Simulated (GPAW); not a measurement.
# NaNbSe2 (P6_3/mmc): G0W0 with GPAW, start to end, part 2 of 2

Wanted: ground state, empty states, screening and self-energy for NaNbSe2 (P6_3/mmc).

GPAW 26.7.0; LDA and many-body steps on it, plane waves. Known limits of the many-body steps: not at the basis limit; no spin-orbit coupling; coarse k mesh.

So far. Step 2 (Ground state): The gap is indirect, with the least direct gap 0.74 eV higher. Step 3 (Empty states on the mesh, 3×3×1 mesh, 139 bands): On this mesh the gap is 0.969 eV. The earlier step found 0.415 eV, so this mesh misses an edge.

**4. Screening and self-energy, 3×3×1 mesh, 129 bands, screening to 50 eV**

G0W0 replaces the xc potential by the self-energy, built once from these orbitals. Only a window of levels is corrected, while the sums run over the empty bands that the input names.

This step: G0W0 on LDA, plane waves, PAW.

run.py

```python
import json
import numpy as np
from gpaw.mpi import world
from gpaw.response.g0w0 import G0W0

gw = G0W0('full.gpw',
    filename='gw',
    kpts=[0, 1, 2],
    bands=(30, 34),
    ecut=50,
    nbands=129,
    integrate_gamma='WS',
    ppa=True)
gw.calculate()
res = {mode: {k: v for k, v in r.items() if k != 'sigma_eskwn'}
       for mode, r in gw.all_results.items()}

if world.rank == 0:
    with open('result.json', 'w') as f:
        json.dump(res, f, default=lambda x: x.tolist())
```

The run is started by

```console
$ mpirun -n 4 gpaw python run.py
```

Numbers of over 12 decimals in the logs are rounded to 6 here.

The log of the run:

```text
Using integrator: PointIntegrator
FrequencyGridDescriptor(from 0.000+0.000j to 0.000+27.211j eV, 2 points)
Nonperiodic BCs:  [False False False]
Using integrator: PointIntegrator
FrequencyGridDescriptor(from 0.000+0.000j to 0.000+27.211j eV, 2 points)
Nonperiodic BCs:  [False False False]
  ___  _ _ _
 |   || | | |
 | | || | | |
 |__ ||_____|
 |___|

BZ k-points: Symmetries present (total): 12

  [... matrices ...]
9 k-points: 3 x 3 x 1 Monkhorst-Pack grid
3 k-points in the irreducible part of the Brillouin zone
       k-points in crystal coordinates                weights
   0:     0.00000000    0.00000000    0.00000000          1/9
   1:     0.33333333    0.00000000    0.00000000          6/9
   2:     0.33333333    0.33333333    0.00000000          2/9

Distributing spins, k-points and bands (1 x 3 x 4) over 4 processes
Number of blocks: 1

Quasi particle states:
k-points (IBZ indices): [0, 1, 2]
Band range: (30, 34)
  [... matrices ...]
Computational parameters:
Plane wave cut-off: 50 eV
Number of bands: 129
Coulomb cutoff: None
Broadening: 0.1 eV

fxc modes: GW
Kernel: RPA
Using Godby-Needs plasmon-pole approximation:
  Fitting energy: i*E0, E0 = 1.000 Hartree
Summing all q:

Calculating screened Coulomb potential
No Coulomb truncation
FrequencyGridDescriptor(from 0.000+0.000j to 0.000+27.211j eV, 2 points)
Removing empty qpoint cache files...

Calculating chi0 body with:
    Ground state adapter containing:
    Number of spins: 1
    Number of kpoints: 9
    Number of irreducible kpoints: 3
    Number of completely occupied states: 32
    Number of partially occupied states: 32
    Occupied states memory: 12.65625 M / cpu

    Linear response parametrization:
    q_c: [0.0, 0.0, 0.0]
    Number of frequency points: 2
    Planewave cutoff: 50.0
    Number of bands: 129
    Number of planewaves: 113
    Broadening (eta): 1e-06
    comm.size: 4
    kncomm.size: 4
    blockcomm.size: 1

    Memory estimate of potentially large arrays:
        chi0_wGG: 0.389679 M / cpu
Integrating chi0 body.

Symmetries of q_c:
    Direct symmetries (Uq -> q): 12
    Indirect symmetries (TUq -> q): 0
In total 12 allowed symmetries.

  [... matrices ...]
3 groups of equivalent kpoints. 66.666667% reduction.

Integral kind: response function
Integrating chi0 head and wings.

Symmetries of q_c:
    Direct symmetries (Uq -> q): 12
    Indirect symmetries (TUq -> q): 0
In total 12 allowed symmetries.

  [... matrices ...]
3 groups of equivalent kpoints. 66.666667% reduction.

Integral kind: response function wings

Calculating chi0 body with:
    Ground state adapter containing:
    Number of spins: 1
    Number of kpoints: 9
    Number of irreducible kpoints: 3
    Number of completely occupied states: 32
    Number of partially occupied states: 32
    Occupied states memory: 12.65625 M / cpu

[... the further q-points ...]

Results:
f:      Occupation numbers
eps:     KS-eigenvalues [eV]
vxc:     KS vxc [eV]
exx:     Exact exchange [eV]
sigma:   Self-energies [eV]
dsigma:  Self-energy derivatives
Z:       Renormalization factors
qp:      QP-energies [eV]

k-point 0 (0): (0.000, 0.000, 0.000)                GW
band       f     eps     vxc     exx   sigma  dsigma       Z      qp
                                                                   GW
  30   1.000   6.011 -14.173 -14.077   0.636  -0.275   0.784   6.584
  31   1.000   7.043 -17.210 -16.635   0.548  -0.284   0.779   7.917
  32   0.000   9.204 -17.873 -12.701  -3.470  -0.279   0.782  10.534
  33   0.000   9.204 -17.873 -12.701  -3.471  -0.279   0.782  10.533

k-point 1 (1): (0.333, 0.000, 0.000)                GW
band       f     eps     vxc     exx   sigma  dsigma       Z      qp
                                                                   GW
  30   1.000   5.980 -15.415 -15.788   1.141  -0.284   0.779   6.578
  31   1.000   6.131 -15.800 -16.150   1.164  -0.292   0.774   6.761
  32   0.000   8.049 -14.839 -10.276  -3.259  -0.265   0.791   9.080
  33   0.000   8.719 -15.683 -10.466  -3.728  -0.261   0.793   9.900

k-point 2 (2): (0.333, 0.333, 0.000)                GW
band       f     eps     vxc     exx   sigma  dsigma       Z      qp
                                                                   GW
  30   1.000   7.080 -16.696 -16.642   0.877  -0.289   0.776   7.803
  31   1.000   7.080 -16.696 -16.642   0.877  -0.289   0.776   7.803
  32   0.000   8.583 -18.775 -13.421  -3.483  -0.305   0.767  10.018
  33   0.000   8.586 -18.757 -13.395  -3.492  -0.305   0.766  10.020
```

The job ended after 16 s (4 MPI ranks of Arm Neoverse V2, shared host; peak memory 1.5 GiB; 65 s of CPU time).

Numbers from this step:

```
G0W0 gap on the points computed              : 1.163 eV
least direct G0W0 gap on the computed points : 2.215 eV
Z at the valence top                         : 0.7785
Z at the conduction bottom                   : 0.7905
starting gap on the mesh                     : 0.9695 eV
k of the valence top                         : 0, 0, 0
k of the conduction bottom                   : 0.3333, 0, 0
```

The gap on the mesh goes from 0.97 eV to 1.16 eV, a correction of +0.19 eV. The start differs from the 0.41 eV found before because the two sample other k points.

Limits: finite bands, cutoff and mesh; no spin-orbit coupling; coarse k mesh. v1 is the top filled band, c1 the lowest empty one. The levels before and after the correction (eV, zero at the valence-band top of each column):

```
           conduction bottom  valence top
Kohn-Sham               0.97         0.00
     G0W0               1.16         0.00
```

```
                    level  energy (eV)
Kohn-Sham            Γ v2       -1.069
Kohn-Sham            Γ v1       -0.037
Kohn-Sham         Γ c1-c2        2.124
Kohn-Sham  (0.333 0 0) v2       -1.100
Kohn-Sham  (0.333 0 0) v1       -0.949
Kohn-Sham  (0.333 0 0) c1        0.969
Kohn-Sham  (0.333 0 0) c2        1.639
     G0W0            Γ v2       -1.333
     G0W0            Γ v1        0.000
     G0W0         Γ c1-c2        2.616
     G0W0  (0.333 0 0) v2       -1.339
     G0W0  (0.333 0 0) v1       -1.157
     G0W0  (0.333 0 0) c1        1.163
     G0W0  (0.333 0 0) c2        1.982
```

**5. Where the time went**

Times are wall times on 4 MPI ranks of Arm Neoverse V2, shared host, good to a factor of about two.

```
                     step  time  share  memory (GiB)
             ground state  19 s   36 %          0.86
 empty states on the mesh  18 s   33 %          0.76
screening and self-energy  16 s   31 %           1.5
```

**6. Summary of results**

| Item | Value |
| --- | --- |
| LDA gap | 0.41 eV, indirect |
| G0W0 gap on the mesh | 1.16 eV |
| G0W0 gap over the zone (rigid shift) | 0.61 eV |
| GW settings | 3×3×1 mesh, 129 bands, screening to 50 eV, Godby-Needs plasmon pole |
| known limits | not at the basis limit; no spin-orbit coupling; coarse k mesh |

What this shows: G0W0 moves the gap on the mesh from 0.97 eV to 1.16 eV (+0.19 eV), with Z of 0.78 and 0.79 at the edges. The mesh misses the band edges by 0.55 eV in all; a rigid shift gives 0.61 eV for the zone. Bands and cutoff are finite, so the gap is not at the basis limit. The miss can reach some tenths of an eV and take either sign; the mesh is an error of its own. These stock PAW sets were not made for GW; the filled d or f shell of Se lies in the frozen core, which bears on start and correction. A denser mesh or path gives a starting gap of 0.41 eV: the GW mesh misses a band edge, so its gaps are not the fundamental one. The 3×3×1 mesh is coarse for this cell, which bears on the long-range parts of exchange and screening. The many-body steps are scalar-relativistic: spin-orbit coupling is not in them.

[Paths, hosts, dates, memory and timing lines, banners, echoed tables and standing remarks are left out of the program output.]

[Logs are printed without paths, hosts, clocks, repeated set-up lines and the standing remarks that a program may print on its own settings, such as how far it seeks lower states.]

[Runs of the session that timed out or met a known fault of the program may be left out.]

[Hosts, paths, dates, database ids (printed as entryN), source tags and the programs' standing remarks are cut or masked in the printed files.]
